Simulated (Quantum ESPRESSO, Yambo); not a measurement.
Related calculations, starting from GeS (Pnma).

```
Ge S
1.0
    10.48100    0.00000    0.00000
     0.00000    3.64600    0.00000
     0.00000    0.00000    4.29900
Ge S
4 4
Cartesian
  1.2797 0.9115 0.5490
  3.9608 2.7345 2.6985
  6.5202 0.9115 1.6005
  9.2013 2.7345 3.7500
  8.9036 0.9115 2.1594
  6.8179 2.7345 0.0099
  3.6631 0.9115 4.2891
  1.5774 2.7345 2.1396
```

The cell and positions come from the Crystallography Open Database and are kept as given unless a step says otherwise.

Binding of the lowest exciton below the direct gap on several meshes. The term is the screened Coulomb energy of one cell of the mesh. Program: Yambo 5.3.0.

```tsv
run	mesh cell's Coulomb term (eV)	binding (eV)
4×8×6	0.1032	0.088
2×6×6	0.132	0.114
1×4×4	0.1829	0.141
```

Fit the values against the mesh cell's Coulomb term by a straight line and predict the withheld run, 2×4×4 (mesh cell's Coulomb term = 0.1802). How good is the prediction?

Least squares: the means are x = 0.1394 and y = 0.114 eV; Σ(x − x̄)(y − ȳ) = 0.002085 and Σ(x − x̄)² = 0.003262, so the slope is 0.6393.

binding: 0.025 +0.6393 x eV, with an r.m.s. residual of 0.003 eV. It predicts 0.140 eV; the run gave 0.147 eV, a miss of +0.007 eV, 12 % of the range of the series. The form holds roughly.

With all rows in place the slope between neighbours lies between -2.218 and +0.8886, so the series is no line and its intercept is not to be trusted.

The binding follows the mesh's own term while the mesh is too coarse to resolve the exciton, and levels off only beyond that, so no converged binding can be read from this line.

Limits: not at the basis limit; no spin-orbit coupling; coarse k mesh.

Measured cost of this study's runs, whether or not they are used above (PBE, GeS, 8 atoms, cutoff 116 Ry), on shared hosts:

| program | run | k-mesh | bands | hardware | wall time |
| --- | --- | --- | --- | --- | --- |
| Quantum ESPRESSO's pw.x | SCF | 2×6×6 | – | 8 MPI ranks of AMD EPYC 7R43 (Zen 3) | 2.2 min |
| Quantum ESPRESSO's pw.x | states at fixed density | 2×4×4 | 94 | 8 MPI ranks of AMD EPYC 7R43 (Zen 3) | 36 s |
| Quantum ESPRESSO's pw.x | states at fixed density | 2×6×6 | 94 | 8 MPI ranks of AMD EPYC 7R43 (Zen 3) | 80 s |
| Quantum ESPRESSO's pw.x | states at fixed density | 4×8×6 | 94 | 8 MPI ranks of AMD EPYC 7R43 (Zen 3) | 3.3 min |

Each time is that of one step. Some steps read the files of earlier runs, which need not all be listed here.

[Paths, hosts, dates, memory and timing lines, banners, echoed tables and standing remarks are left out of the program output.]

[Logs are printed without paths, hosts, clocks, repeated set-up lines and the standing remarks that a program may print on its own settings, such as how far it seeks lower states.]

[Runs of the session that timed out or met a known fault of the program may be left out.]

[Hosts, paths, dates, database ids (printed as entryN), source tags and the programs' standing remarks are cut or masked in the printed files.]

[This study's Quantum ESPRESSO runs used version 7.5.]
